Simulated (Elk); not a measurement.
# Bands of LuCr2BPb2 in the lowest magnetic state tried

How do the spin channels of LuCr2BPb2 fill?

Main program and level: Elk 11.2.3 (patched build); PBE; all-electron APW+lo, Dirac cores, scalar-relativistic bands.

### 1. Set-up

Symmetry: P4/mmm, No. 123, tetragonal system. The conventional cell has a = 4.089 Å, b = 4.089 Å, c = 5.654 Å, α = 90.00°, β = 90.00°, γ = 90.00°. Lu has 2 B at 2.83 Å and 8 Pb at 3.16 Å nearest. Nearest to Cr lie 2 B at 2.04 Å and 4 Pb at 2.57 Å. Nearest to Pb lie 2 Pb at 2.54 to 3.11 Å and 4 Cr at 2.57 Å and 4 Lu at 3.16 Å. Nearest to B lie 4 Cr at 2.04 Å and 2 Lu at 2.83 Å. invented: LaCr2Si2C (P4/mmm) with Lu for La, Pb for Si, B for C. Farther neighbours are not listed.

The cell is a made-up one and need not be a known phase.

### 2. The magnetic state

Bands and densities of states are read from a converged potential, so the magnetic state comes first.

This is the lowest of the starts that converged (ferro ++).

The last three numbers of an atom's line are a seed field in its sphere. It points against the wanted moment and shrinks by the factor reducebf each loop.

The input, elk.in:

```
tasks
  0

xctype
  20

rgkmax
  7.0

nempty
  20

swidth
  0.005

reducebf
  0.5

epsengy
  1e-05

maxscl
  100

lmaxi
  2

nrmtscf
  0.5

spinpol
  .true.

sppath
  './'

avec
  7.72795750789 0.00000000000 0.00000000000
  0.00000000000 7.72795750789 0.00000000000
  0.00000000000 0.00000000000 10.68461166412

atoms
  4
  'Lu.in'
  1
  0.0000000000 0.0000000000 0.0000000000   0.000000 0.000000 0.000000
  'Cr.in'
  2
  0.0000000000 0.5000000000 0.5000000000   0.000000 0.000000 -0.125000
  0.5000000000 0.0000000000 0.5000000000   0.000000 0.000000 -0.125000
  'Pb.in'
  2
  0.5000000000 0.5000000000 0.7753029900   0.000000 0.000000 0.000000
  0.5000000000 0.5000000000 0.2246970100   0.000000 0.000000 0.000000
  'B.in'
  1
  0.0000000000 0.0000000000 0.5000000000   0.000000 0.000000 0.000000

ngridk
  6 6 6
```

The run is started by

```console
$ OMP_NUM_THREADS=2 elk
```

Numbers of over 12 decimals in the logs are rounded to 6 here.

Output:

```text
Warning(gndstate): the lowest level lies among the core levels :   -2.237587976      -2.385813263
 is it the species file's wish, or a core state in the basis a second time?
Warning(gndstate): core states of species 3 leak from the muffin-tin :   0.8850987370E-02
Warning(gndstate): core states of species 4 leak from the muffin-tin :   0.1622032865E-03

--- INFO.OUT ---
┌─────────────────────────┐
│ Elk code version 11.2.3 │
└─────────────────────────┘

All units are atomic (Hartree, Bohr, etc.)

┌─────────────────────────────────────────────────┐
│ Ground-state run starting from atomic densities │
└─────────────────────────────────────────────────┘

Lattice vectors :
   7.727957508       0.000000000       0.000000000
   0.000000000       7.727957508       0.000000000
   0.000000000       0.000000000       10.68461166

Species : 1 (Lu)
 parameters loaded from : Lu.in
 name : lutetium
 nuclear charge    :   -71.00000000
 electronic charge :    71.00000000
 atomic mass :    318945.3298
 muffin-tin radius :    2.800000000
 number of radial points in muffin-tin :    349
 inner part over the whole radius :   0.9908780633E-02
 number on inner part of muffin-tin    :    246
 approximate nuclear radius :   0.9954169502E-04
 number of mesh points to nuclear radius :    120
 atomic positions (lattice), magnetic fields (Cartesian) :
  1 :   0.00000000  0.00000000  0.00000000    0.00000000  0.00000000  0.00000000

Species : 2 (Cr)
 parameters loaded from : Cr.in
 name : chromium
 nuclear charge    :   -24.00000000
 electronic charge :    24.00000000
 atomic mass :    94783.09202
 muffin-tin radius :    2.179416431
 number of radial points in muffin-tin :    249
 inner part over the whole radius :   0.9523528845E-02
 number on inner part of muffin-tin    :    171
 approximate nuclear radius :   0.6987106690E-04
 number of mesh points to nuclear radius :     76
 atomic positions (lattice), magnetic fields (Cartesian) :
  1 :   0.00000000  0.50000000  0.50000000    0.00000000  0.00000000 -0.12500000
  2 :   0.50000000  0.00000000  0.50000000    0.00000000  0.00000000 -0.12500000

Species : 3 (Pb)
 parameters loaded from : Pb.in
 name : lead
 nuclear charge    :   -82.00000000
 electronic charge :    82.00000000
 atomic mass :    377702.4943
 muffin-tin radius :    2.375800294
 number of radial points in muffin-tin :    349
 inner part over the whole radius :   0.9739559085E-02
 number on inner part of muffin-tin    :    245
 approximate nuclear radius :   0.1047603524E-03
 number of mesh points to nuclear radius :    124
 atomic positions (lattice), magnetic fields (Cartesian) :
  1 :   0.50000000  0.50000000 -0.22469701    0.00000000  0.00000000  0.00000000
  2 :   0.50000000  0.50000000  0.22469701    0.00000000  0.00000000  0.00000000

Species : 4 (B)
 parameters loaded from : B.in
 name : boron
 nuclear charge    :   -5.000000000
 electronic charge :    5.000000000
 atomic mass :    19707.24742
 muffin-tin radius :    1.634562323
 number of radial points in muffin-tin :    149
 inner part over the whole radius :   0.9687400032E-02
 number on inner part of muffin-tin    :     99
 approximate nuclear radius :   0.4534157419E-04
 number of mesh points to nuclear radius :     36
 atomic positions (lattice), magnetic fields (Cartesian) :
  1 :   0.00000000  0.00000000  0.50000000    0.00000000  0.00000000  0.00000000

Total number of atoms per unit cell :    6
Total muffin-tin volume :    309.3132747
 ratio of muffin-tin to unit cell volume :   0.4847416823

Spin treatment :
 spin-polarised
 global magnetic field (Cartesian) :    0.000000000       0.000000000       0.000000000
 collinear magnetisation in z-direction

Number of Bravais lattice symmetries :   16
Number of crystal symmetries         :   16
Crystal has inversion symmetry
Real symmetric eigensolver will be used

k-point grid :      6     6     6
k-point offset :    0.000000000       0.000000000       0.000000000
k-point set is reduced with full crystal symmetry group
Total number of k-points :       40

Muffin-tin radius times maximum |G+k| :    7.000000000
 using average radius
Maximum |G+k| for APW functions       :    3.100776162
Maximum (1/2)|G+k|²                   :    4.807406402
Maximum |G| for potential and density :    12.00000000
Constant for pseudocharge density :    8
 order of it for each species :   15  15  15  15
 order of it for pair densities of each species (exact exchange by exxq0 0: 15) :   15   9  11   4
Radial integration step length :    1

G-vector grid sizes :     30    30    42
Number of G-vectors :    18521

Maximum angular momentum used for
 APW functions            :    8
 outer part of muffin-tin :    6
 inner part of muffin-tin :    2

Number of empty states         :    120
Total number of valence states :    326
Total number of core states    :    204

Third-order local-orbitals added for an l without core states : T
Total number of local-orbitals :    117

Exchange-correlation functional :     20     0     0
 Perdew-Burke-Ernzerhof, Phys. Rev. Lett. 77, 3865 (1996)
 gradient requirement :    1
 generalised gradient approximation (GGA)

Smearing type :    3
 Fermi-Dirac
Smearing width :   0.5000000000E-02
Effective electronic temperature (K) :    1578.875124

Mixing type :    3
 Broyden mixing, J. Phys. A: Math. Gen. 17, L317 (1984)

Kohn-Sham potential initialised from atomic data

┌──────────────────────────────┐
│ Self-consistent loop started │
└──────────────────────────────┘

┌─────────────────┐
│ Loop number : 1 │
└─────────────────┘

Energies :
 Fermi                       :     0.305497
 sum of occupied eigenvalues :     -36018.434084419
 electron kinetic            :      67125.419401304
 core electron kinetic       :      66191.798238151
 Coulomb                     :     -124508.16319306
 Coulomb potential           :     -101622.99420695
 nuclear-nuclear             :     -5093.5929769071
 electron-nuclear            :     -137313.13304209
 Hartree                     :      17898.562825935
 Madelung                    :     -73696.666089589
 xc potential                :     -1520.7505733681
 xc effective B-field        :    -0.69768962613344E-01
 external B-field            :      0.000000
 exchange                    :     -1166.7411534184
 correlation                 :     -16.780740783028
 electron entropic           :    -0.82037044615320E-02
 total energy                :     -58566.273889664
 (external B-field energy excluded from total)

Density of states at Fermi energy :    99.49996378
 (states/Hartree/unit cell)

Estimated indirect band gap :   0.3157347763E-03
 from k-point 20 to k-point 5
Estimated direct band gap   :   0.1307195710E-02
 at k-point 20

Charges :
 core                        :    204.0000000
 valence                     :    84.00000000
 interstitial                :    11.79494240
 muffin-tins (core leakage)
  species : 1 (Lu)
   atom 1                    :    69.06843234     ( -0.6731300199E-04)
  species : 2 (Cr)
   atom 1                    :    21.72418328     ( -0.4652500562E-04)
   atom 2                    :    21.72418328     ( -0.4652500562E-04)
  species : 3 (Pb)
   atom 1                    :    79.60543253     (  0.9493426648E-02)
   atom 2                    :    79.60543253     (  0.9493426648E-02)
  species : 4 (B)
   atom 1                    :    4.477393644     (  0.1568813314E-03)
 total in muffin-tins        :    276.2050576
 total calculated charge     :    287.9800808
 total charge                :    288.0000000
 error                       :   0.1991921769E-01

Moments :
 interstitial                :   0.1445402038
 muffin-tins
  species : 1 (Lu)
   atom 1                    :  -0.3506057928E-01
  species : 2 (Cr)
   atom 1                    :    1.244595441
   atom 2                    :    1.244595441
  species : 3 (Pb)
   atom 1                    :  -0.3189513620E-01
   atom 2                    :  -0.3189513620E-01
  species : 4 (B)
   atom 1                    :  -0.8255342630E-01
 total in muffin-tins        :    2.307786604
 total moment                :    2.452326808

[... earlier loops left out ...]

┌──────────────────┐
│ Loop number : 32 │
└──────────────────┘

Energies :
 Fermi                       :     0.407645
 sum of occupied eigenvalues :     -35999.364162889
 electron kinetic            :      67147.236072631
 core electron kinetic       :      66190.826323897
 Coulomb                     :     -124527.05384857
 Coulomb potential           :     -101596.88800673
 nuclear-nuclear             :     -5093.5929769071
 electron-nuclear            :     -137377.68681999
 Hartree                     :      17944.225948322
 Madelung                    :     -73728.609845208
 xc potential                :     -1549.6500107682
 xc effective B-field        :    -0.62218906889476E-01
 external B-field            :      0.000000
 exchange                    :     -1168.3305225321
 correlation                 :     -16.798494040625
 electron entropic           :    -0.88340694460567E-02
 total energy                :     -58564.955626584
 (external B-field energy excluded from total)

Density of states at Fermi energy :    107.3433662
 (states/Hartree/unit cell)

Estimated indirect band gap :   0.3152282860E-03
 from k-point 7 to k-point 38
Estimated direct band gap   :   0.1600692610E-02
 at k-point 7

Charges :
 core                        :    204.0000000
 valence                     :    84.00000000
 interstitial                :    10.90348715
 muffin-tins (core leakage)
  species : 1 (Lu)
   atom 1                    :    69.27319339     ( -0.6734994442E-04)
  species : 2 (Cr)
   atom 1                    :    22.47402777     ( -0.4652501250E-04)
   atom 2                    :    22.47402777     ( -0.4652501250E-04)
  species : 3 (Pb)
   atom 1                    :    79.63365262     (  0.8850987370E-02)
   atom 2                    :    79.63365262     (  0.8850987370E-02)
  species : 4 (B)
   atom 1                    :    3.607958678     (  0.1622032865E-03)
 total in muffin-tins        :    277.0965128
 total calculated charge     :    287.9814048
 total charge                :    288.0000000
 error                       :   0.1859517625E-01

Moments :
 interstitial                :   0.1118762225
 muffin-tins
  species : 1 (Lu)
   atom 1                    :  -0.7585747219E-01
  species : 2 (Cr)
   atom 1                    :    1.141890679
   atom 2                    :    1.141890679
  species : 3 (Pb)
   atom 1                    :  -0.1431181709E-01
   atom 2                    :  -0.1431181709E-01
  species : 4 (B)
   atom 1                    :  -0.6599668759E-01
 total in muffin-tins        :    2.113303564
 total moment                :    2.225179786

┌──────────────────────────────┐
│ Self-consistent loop stopped │
└──────────────────────────────┘

Warning : the lowest level lies among the core levels :   -2.237587976      -2.385813263

Warning : core states of species 3 leak from the muffin-tin :   0.8850987370E-02

Warning : core states of species 4 leak from the muffin-tin :   0.1622032865E-03

Wrote STATE.OUT
```

The job ended after 9.6 min (2 threads of Arm Neoverse V2, shared host; peak memory 0.26 GiB; 19 min of CPU time).

Spin moment in the muffin-tin sphere by atom:

| atom | spin moment in the muffin-tin sphere (μB) |
| --- | --- |
| Lu1 | -0.08 |
| Cr2 | 1.14 |
| Cr3 | 1.14 |
| Pb4 | -0.01 |
| Pb5 | -0.01 |
| B6 | -0.07 |

Read from the output:

| Item | Value |
| --- | --- |
| density of states at the Fermi level | 3.945 states/eV/cell |
| moment between the spheres | 0.1119 μB |
| magnetization | 2.225 μB |
| final state | ferromagnetic |

### 3. Levels along a path and on the mesh

The potential is kept. Point names follow a standard table for this cell's lattice and can differ from other conventions. The density of states is interpolated from the levels on the mesh (so its value at the Fermi level can differ from the smeared one of the ground-state run), and the bands are solved anew along a path of special points.

Changes to elk.in since step 2:

```diff
@@ -1,3 +1,7 @@
 tasks
-  0
+  10
+  20
+  15
+  33
+  73
 
@@ -48,4 +52,4 @@
   2
-  0.0000000000 0.5000000000 0.5000000000   0.000000 0.000000 -0.125000
-  0.5000000000 0.0000000000 0.5000000000   0.000000 0.000000 -0.125000
+  0.0000000000 0.5000000000 0.5000000000   0.000000 0.000000 -0.000125
+  0.5000000000 0.0000000000 0.5000000000   0.000000 0.000000 -0.000125
   'Pb.in'
@@ -60 +64,22 @@
   6 6 6
+
+wplot
+  300 60 1
+  -0.35000 0.25000
+
+plot1d
+  7 84
+  0.00000000 0.00000000 0.00000000
+  0.00000000 0.50000000 0.00000000
+  0.50000000 0.50000000 0.00000000
+  0.00000000 0.00000000 0.00000000
+  0.00000000 0.00000000 0.50000000
+  0.00000000 0.50000000 0.50000000
+  0.50000000 0.50000000 0.50000000
+
+plot3d
+  0 0 0
+  1 0 0
+  0 1 0
+  0 0 1
+  21 21 29
```

The run is started by

```console
$ OMP_NUM_THREADS=2 elk
```

Output:

```text
┌─────────────────────────────────┐
│ Elk code version 11.2.3 started │
└─────────────────────────────────┘

Info(readinput): the functional depends on the density's gradient
 twice the muffin-tin radial points are taken where nrmtscf is not given

┌───────────────────┐
│ Current task : 10 │
└───────────────────┘
Info(checkmt): changed muffin-tin radius of species 2 (Cr) from   2.4000 to   2.1794
Info(checkmt): changed muffin-tin radius of species 3 (Pb) from   2.8000 to   2.3758
Info(checkmt): changed muffin-tin radius of species 4 (B) from   1.8000 to   1.6346

Info(writedos):
 Total density of states written to TDOS.OUT

 Partial density of states written to PDOS_Sss_Aaaaa.OUT
 for all species and atoms

 Spin-quantisation axis :    0.000000000       0.000000000       1.000000000

 Eigenvalues of a random matrix symmetrised with the site
 symmetries in the Yₗₘ basis written to ELMIREP.OUT for all
 species and atoms. Degenerate eigenvalues correspond to
 irreducible representations of each site symmetry group

 Interstitial density of states written to IDOS.OUT

 Fermi energy is at zero in plots

 DOS units are states/Hartree/unit cell

┌───────────────────┐
│ Current task : 20 │
└───────────────────┘

Info(bandstr):
 Band structure plot written to BAND.OUT

 Fermi energy is at zero in plot

 Vertex location lines written to BANDLINES.OUT

┌───────────────────┐
│ Current task : 15 │
└───────────────────┘

Info(writelsj):
 muffin-tin L, S and J expectation values written to LSJ.OUT

┌───────────────────┐
│ Current task : 33 │
└───────────────────┘

Info(rhoplot): 3D density plot written to RHO3D.OUT

┌───────────────────┐
│ Current task : 73 │
└───────────────────┘

Info(vecplot):
 3D magnetisation density written to MAG3D.OUT

┌──────────────────┐
│ Elk code stopped │
└──────────────────┘
```

It took 92 s on 2 threads; peak memory 0.28 GiB.

The electronic bands at the labelled points (eV, zero at the Fermi level; # counts the bands kept):

| point | #19 | #20 | #21 | #22 | #51 | #52 | #53 | #54 |
| --- | --- | --- | --- | --- | --- | --- | --- | --- |
| Γ | -0.50 | 0.07 | 0.64 | 0.88 | -0.17 | 0.47 | 0.70 | 0.70 |
| halfway | -0.69 | -0.50 | 0.51 | 1.03 | -0.05 | 0.32 | 0.38 | 0.44 |
| X | -0.51 | -0.03 | 0.03 | 0.41 | -0.18 | 0.05 | 0.40 | 0.42 |
| 0.46 of the way | -1.01 | 0.00 | 0.03 | 0.72 | -1.20 | -0.14 | -0.03 | 0.88 |
| M | -1.36 | -0.11 | -0.10 | 1.10 | -2.41 | -0.28 | -0.28 | 0.91 |
| 0.47 of the way | -0.86 | -0.30 | 0.22 | 0.75 | -0.62 | -0.05 | 0.20 | 0.76 |
| Γ | -0.50 | 0.07 | 0.64 | 0.88 | -0.17 | 0.47 | 0.70 | 0.70 |
| halfway | -0.51 | 0.06 | 0.41 | 0.50 | -0.90 | 0.74 | 0.74 | 0.79 |
| Z | -0.52 | -0.47 | 0.07 | 0.76 | -0.55 | 0.46 | 0.69 | 0.79 |
| 0.46 of the way | -0.76 | -0.43 | 0.26 | 1.28 | -0.50 | -0.39 | 0.53 | 0.82 |
| R | -1.09 | -1.01 | 0.86 | 1.31 | -1.37 | -1.15 | 0.20 | 0.24 |
| halfway | -1.17 | -0.47 | 0.14 | 1.26 | -1.76 | -0.67 | -0.05 | 0.88 |
| A | -1.39 | -0.14 | -0.09 | 1.33 | -2.19 | -0.34 | -0.34 | 0.92 |

The density of states has structure finer than the step of the table below, so its rows give means over 1 eV, whole bins alone (the curve runs from -9.52 to 6.75 eV). Peaks (eV: height): up -5.6: 40.7; down -5.6: 41.4; Lu1 d up 2.8: 0.989, 3.7: 0.869, 4.5: 0.828, 6.6: 0.571; Lu1 d down 3.2: 0.944, 4.0: 0.895, 4.6: 0.734, 5.1: 0.525; Cr2 d up -2.4: 0.757, -1.0: 1.22, -0.5: 1.05, 1.3: 1.10.

The density of states by energy, zero at the Fermi level; means over each step; 7 of 10 lines; values in states/eV/cell:

| energy (eV) | up | down | Lu1 d up | Lu1 d down | Cr2 d up | Cr2 d down | Pb4 p up |
| --- | --- | --- | --- | --- | --- | --- | --- |
| -9 | 0.348 | 0.349 | 0.00432 | 0.00447 | 0.00599 | 0.00472 | 0.00879 |
| -8 | 0.599 | 0.585 | 0.00879 | 0.00923 | 0.0206 | 0.0166 | 0.0100 |
| -7 | 0.682 | 0.720 | 0.00687 | 0.00795 | 0.0360 | 0.0318 | 0.00709 |
| -6 | 5.98 | 6.05 | 0.00338 | 0.00231 | 0.0142 | 0.00740 | 0.0199 |
| -5 | 2.17 | 1.97 | 0.0205 | 0.0211 | 0.0665 | 0.0450 | 0.0606 |
| -4 | 1.45 | 1.11 | 0.0398 | 0.0377 | 0.158 | 0.0794 | 0.0847 |
| -3 | 2.73 | 2.16 | 0.114 | 0.109 | 0.475 | 0.237 | 0.141 |
| -2 | 2.17 | 2.35 | 0.116 | 0.137 | 0.491 | 0.429 | 0.0794 |
| -1 | 2.65 | 1.32 | 0.0743 | 0.114 | 0.919 | 0.285 | 0.0327 |
| 0 | 1.79 | 2.03 | 0.114 | 0.102 | 0.621 | 0.638 | 0.0163 |
| 1 | 2.05 | 2.52 | 0.230 | 0.200 | 0.614 | 0.849 | 0.0271 |
| 2 | 1.83 | 2.50 | 0.292 | 0.300 | 0.323 | 0.694 | 0.0347 |
| 3 | 2.08 | 2.41 | 0.707 | 0.688 | 0.192 | 0.350 | 0.0390 |
| 4 | 2.02 | 2.11 | 0.653 | 0.680 | 0.167 | 0.233 | 0.0588 |
| 5 | 1.49 | 1.65 | 0.401 | 0.414 | 0.0950 | 0.147 | 0.0651 |
| 6 | 1.61 | 1.55 | 0.298 | 0.272 | 0.108 | 0.129 | 0.0884 |

### 4. Summary of results

```json
{
 "state": "ferromagnetic",
 "largest moment": "1.14 μB"
}
```

In words: Right at the Fermi level (the table gives means over its steps) the density of states is 1.2 states/eV a cell for spin up and 2.0 for spin down. Within the window shown, the centres of the Cr2 d states of the two spins lie 0.96 eV apart, a rough measure of the splitting of the spins. The state is the lowest of the starts that converged; no opposed start was among them. These are Kohn–Sham levels without spin–orbit coupling.

[Logs and program files are shortened in this print: banners, set-up blocks, solver, clock and traceback lines can be left out without a mark of their own.]

[Logs are printed without paths, hosts, clocks, repeated set-up lines and the standing remarks that a program may print on its own settings, such as how far it seeks lower states.]

[Hosts, paths, dates, database ids (printed as entryN), source tags and the programs' standing remarks are cut or masked in the printed files.]

[Where a cell is said to come from a database of computed structures, the database is the Materials Project.]
